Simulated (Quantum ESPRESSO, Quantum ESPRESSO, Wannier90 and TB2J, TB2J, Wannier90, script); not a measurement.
**MnHg: a test of exchange couplings that could not be completed**

Aim: exchange couplings of MnHg from a Wannier model, and a test of them on the energies of other orders.

Program: Quantum ESPRESSO, Wannier90 and TB2J. Level of theory: PBE, plane waves, collinear spins. Results are calculated unless marked as measured.

This is a report of a sequence of runs, with most program output left out.

### 1. The structure

The structure is cubic, space group Pm-3m (No. 221). Conventional cell: a = 3.315 Å, b = 3.315 Å, c = 3.315 Å, α = 90.00°, β = 90.00°, γ = 90.00°. Nearest to Mn lie 8 Hg at 2.87 Å. Nearest to Hg lie 8 Mn at 2.87 Å. Farther neighbours are not listed.

The cell is taken from the Crystallography Open Database. 

### 2. Self-consistent run

Isotropic couplings come from the two spin channels of a collinear state, so this run has no spin–orbit coupling. It also sets the energy scale for the windows.

Starting order: parallel moments.

Input file scf.in:

```
&control
  calculation = 'scf', prefix = 'w', outdir = './tmp', pseudo_dir = './pseudo'
/
&system
  ibrav = 0, nat = 2, ntyp = 2
  ecutwfc = 82
  occupations = 'smearing', smearing = 'fd', degauss = 0.003675
  nbnd = 29
  nspin = 2
  starting_magnetization(1) = 0.350
/
&electrons
  conv_thr = 1e-09, mixing_beta = 0.4, mixing_mode = 'plain', electron_maxstep = 100
/
CELL_PARAMETERS angstrom
 3.31500000 0.00000000 0.00000000
 0.00000000 3.31500000 0.00000000
 0.00000000 0.00000000 3.31500000
ATOMIC_SPECIES
 Mn 1.0 Mn.upf
 Hg 1.0 Hg.upf
ATOMIC_POSITIONS crystal
 Mn 0.50000000 0.50000000 0.50000000
 Hg 0.00000000 0.00000000 0.00000000
K_POINTS automatic
 6 6 6 0 0 0
```

Command:

```sh
$ OMP_NUM_THREADS=1 mpirun -n 4 pw.x -nk 4 -in scf.in > scf.out
```

Elapsed: 14 s, on 4 MPI ranks of Arm Neoverse V2, shared host; 55 s of CPU time.

Numbers from this step:

| Quantity | Value |
| --- | --- |
| Fermi energy | 16.40 eV |
| magnetization | 3.96 μB |
| absolute magnetization | 4.21 μB |

Spin moment in the sphere by atom:

| atom | spin moment in the sphere (μB) |
| --- | --- |
| Mn1 | 3.93 |
| Hg2 | -0.02 |

The run ends ferromagnetic, in the typed pattern.

### 3. States on the Wannier mesh

This interface needs every point of a uniform mesh, without symmetry, and many empty states for the outer window.

Input file nscf.in:

```
&control
  calculation = 'nscf', prefix = 'w', outdir = './tmp', pseudo_dir = './pseudo', verbosity = 'low'
/
&system
  ibrav = 0, nat = 2, ntyp = 2
  ecutwfc = 82
  occupations = 'smearing', smearing = 'fd', degauss = 0.003675
  nbnd = 46
  nspin = 2
  starting_magnetization(1) = 0.350
  nosym = .true., noinv = .true.
/
&electrons
  conv_thr = 1e-09, mixing_beta = 0.4, mixing_mode = 'plain', electron_maxstep = 100, diago_full_acc = .true.
/
CELL_PARAMETERS angstrom
 3.31500000 0.00000000 0.00000000
 0.00000000 3.31500000 0.00000000
 0.00000000 0.00000000 3.31500000
ATOMIC_SPECIES
 Mn 1.0 Mn.upf
 Hg 1.0 Hg.upf
ATOMIC_POSITIONS crystal
 Mn 0.50000000 0.50000000 0.50000000
 Hg 0.00000000 0.00000000 0.00000000
K_POINTS crystal
64
 0.0000000000 0.0000000000 0.0000000000 0.01562500
 0.0000000000 0.0000000000 0.2500000000 0.01562500
 0.0000000000 0.0000000000 0.5000000000 0.01562500
 ... (the rest of the uniform mesh)
```

Command:

```sh
$ OMP_NUM_THREADS=1 mpirun -n 4 pw.x -nk 4 -in nscf.in > nscf.out
```

The job ended after 40 s (4 MPI ranks; 2.7 min of CPU time).

### 4. The interface to Wannier90, spin up

Overlaps and projections are written for Wannier90; the same call with spin_component = 'down' serves the other channel.

Input file pw2wan.in:

```
&inputpp
  outdir = './tmp', prefix = 'w', seedname = 'w_up'
  write_mmn = .true., write_amn = .true., spin_component = 'up'
/
```

Command:

```sh
$ OMP_NUM_THREADS=1 mpirun -n 4 pw2wannier90.x -in pw2wan.in > pw2wannier90_up.out
```

The job ended after 10 s (4 MPI ranks).

### 5. Subspace and localisation, spin up

Wannier90 first disentangles the subspace, then fixes the gauge.

Input file w_up.win:

```
num_wann = 18
num_bands = 38
exclude_bands = 1-8
dis_win_max = 51.78
dis_froz_max = 19.4
dis_num_iter = 200
dis_conv_tol = 1e-7
dis_mix_ratio = 0.8
num_iter = 100
conv_tol = 1e-6
conv_window = 4
num_print_cycles = 50
guiding_centres = true
write_hr = true
write_xyz = true
begin projections
f=0.500000,0.500000,0.500000:s;p;d
f=0.000000,0.000000,0.000000:s;p;d
end projections
begin unit_cell_cart
ang
 3.31500000 0.00000000 0.00000000
 0.00000000 3.31500000 0.00000000
 0.00000000 0.00000000 3.31500000
end unit_cell_cart
begin atoms_frac
Mn 0.50000000 0.50000000 0.50000000
Hg 0.00000000 0.00000000 0.00000000
end atoms_frac
mp_grid = 4 4 4
begin kpoints
 0.0000000000 0.0000000000 0.0000000000
 0.0000000000 0.0000000000 0.2500000000
 0.0000000000 0.0000000000 0.5000000000
 ... (the rest of the uniform mesh)
end kpoints
```

Command:

```sh
$ OMP_NUM_THREADS=1 mpirun -n 4 wannier90.x w_up > wannier90_up.out
```

Read from the output:

| Item | Value |
| --- | --- |
| gauge-invariant spread | 12.82 Å² |
| diagonal spread | 0.006969 Å² |
| off-diagonal spread | 3.495 Å² |
| total spread | 16.33 Å² |

Interpolated by postw90 (geninterp) along a path through the zone, the model misses the run's bands near the Fermi energy by 59 meV r.m.s. (155 meV at most).

### 6. Wannier90, spin down

w_dn.win is the same file as w_up.win; the overlaps are those of the other spin channel.

Command:

```sh
$ OMP_NUM_THREADS=1 mpirun -n 4 wannier90.x w_dn > wannier90_dn.out
```

Numbers from this step:

```
gauge-invariant spread : 13.04 Å²
diagonal spread        : 0.003923 Å²
off-diagonal spread    : 3.129 Å²
total spread           : 16.18 Å²
```

Interpolated by postw90 (geninterp) along a path through the zone, the model misses the run's bands near the Fermi energy by 17 meV r.m.s. (81 meV at most).

### 7. Couplings by TB2J

Command:

```sh
$ OMP_NUM_THREADS=1 wann2J.py --posfile POSCAR --efermi 16.3956 --kmesh 7 7 7 --elements Mn --prefix_up w_up --prefix_down w_dn --emin -11.0 --nz 60 --rcut 8 --np 1 --output_path TB2J_results > tb2j.out
```

The first shells as TB2J gives them (meV; mean, least and largest), not tested:

```csv
pair,distance (Å),pairs,mean,least,largest
Mn-Mn,3.315,6,16.7,-6.26,35.7
Mn-Mn,4.688,12,2.53,-10.5,21.2
Mn-Mn,5.742,8,1.56,-1.07,5.08
Mn-Mn,6.630,6,-4.28,-12.6,2.63
```

### 8. Order ferro +

Input file order.in:

```
&control
  calculation = 'scf', prefix = 'w', outdir = './tmp', pseudo_dir = './pseudo'
/
&system
  ibrav = 0, nat = 2, ntyp = 2
  ecutwfc = 82
  occupations = 'smearing', smearing = 'fd', degauss = 0.003675
  nspin = 2
  starting_magnetization(1) = 0.350
/
&electrons
  conv_thr = 1e-07, mixing_beta = 0.25, mixing_mode = 'local-TF', electron_maxstep = 100
/
CELL_PARAMETERS angstrom
 3.31500000 0.00000000 0.00000000
 0.00000000 3.31500000 0.00000000
 0.00000000 0.00000000 3.31500000
ATOMIC_SPECIES
 Mn 1.0 Mn.upf
 Hg 1.0 Hg.upf
ATOMIC_POSITIONS crystal
 Mn 0.50000000 0.50000000 0.50000000
 Hg 0.00000000 0.00000000 0.00000000
K_POINTS automatic
 9 9 9 0 0 0
```

Command:

```sh
$ OMP_NUM_THREADS=1 mpirun -n 4 pw.x -nk 4 -in order.in > order.out
```

Elapsed: 15 s, on 4 MPI ranks; 60 s of CPU time.

The run ends ferromagnetic, with a largest moment of 3.93 μB and -0.002 eV an atom from the first run.

### 9. Order antiferro q=(0,1/2,1/2) +−

Input file order.in:

```
&control
  calculation = 'scf', prefix = 'w', outdir = './tmp', pseudo_dir = './pseudo'
/
&system
  ibrav = 0, nat = 4, ntyp = 3
  ecutwfc = 82
  occupations = 'smearing', smearing = 'fd', degauss = 0.003675
  nspin = 2
  starting_magnetization(1) = 0.350
  starting_magnetization(2) = -0.350
/
&electrons
  conv_thr = 1e-07, mixing_beta = 0.25, mixing_mode = 'local-TF', electron_maxstep = 100
/
CELL_PARAMETERS angstrom
 3.31500000 0.00000000 0.00000000
 0.00000000 6.63000000 0.00000000
 0.00000000 3.31500000 3.31500000
ATOMIC_SPECIES
 Mn1 1.0 Mn.upf
 Mn2 1.0 Mn.upf
 Hg 1.0 Hg.upf
ATOMIC_POSITIONS crystal
 Mn1 0.50000000 0.00000000 0.50000000
 Mn2 0.50000000 0.50000000 0.50000000
 Hg 0.00000000 0.00000000 0.00000000
 Hg 0.00000000 0.50000000 0.00000000
K_POINTS automatic
 9 9 9 0 0 0
```

Elapsed: 2.4 min, on 4 MPI ranks; 9.5 min of CPU time.

The run ends antiferromagnetic, with a largest moment of 3.95 μB and 0.023 eV an atom from the first run.

### 10. Order antiferro q=(1/2,1/2,1/2) +−

This run holds the same structure in another cell (a 3.315 → 6.630 Å, b 6.630 → 4.688 Å, α 45.0 → 60.0°, β 90.0 → 45.0°, γ 90.0 → 45.0°).

Changes to order.in since step 9:

```diff
@@ -15,5 +15,5 @@
 CELL_PARAMETERS angstrom
- 3.31500000 0.00000000 0.00000000
- 0.00000000 6.63000000 0.00000000
- 0.00000000 3.31500000 3.31500000
+ 6.63000000 0.00000000 0.00000000
+ 3.31500000 3.31500000 0.00000000
+ 3.31500000 0.00000000 3.31500000
 ATOMIC_SPECIES
@@ -23,6 +23,6 @@
 ATOMIC_POSITIONS crystal
- Mn1 0.50000000 0.00000000 0.50000000
- Mn2 0.50000000 0.50000000 0.50000000
+ Mn1 0.75000000 0.50000000 0.50000000
+ Mn2 0.25000000 0.50000000 0.50000000
  Hg 0.00000000 0.00000000 0.00000000
- Hg 0.00000000 0.50000000 0.00000000
+ Hg 0.50000000 0.00000000 0.00000000
 K_POINTS automatic
```

The job ended after 91 s (4 MPI ranks).

The run ends antiferromagnetic, with a largest moment of 3.96 μB and -0.049 eV an atom from the first run.

### 11. Results

```json
{
 "test of the couplings": "not completed"
}
```

In words: The Wannier model misses the run's bands near the Fermi energy by more than the limits of 50 meV r.m.s. or 400 meV, so its couplings aren't tested.

[Logs and program files are shortened in this print: banners, set-up blocks, solver, clock and traceback lines can be left out without a mark of their own.]

[Logs are printed without paths, hosts, clocks, repeated set-up lines and the standing remarks that a program may print on its own settings, such as how far it seeks lower states.]

[Hosts, paths, dates, database ids (printed as entryN), source tags and the programs' standing remarks are cut or masked in the printed files.]

[Where a cell is said to come from a database of computed structures, the database is the Materials Project.]

[Lattice constants of own cells that a recipe calls measured were typed without a cited source.]

[This study's Quantum ESPRESSO runs used version 7.5.]
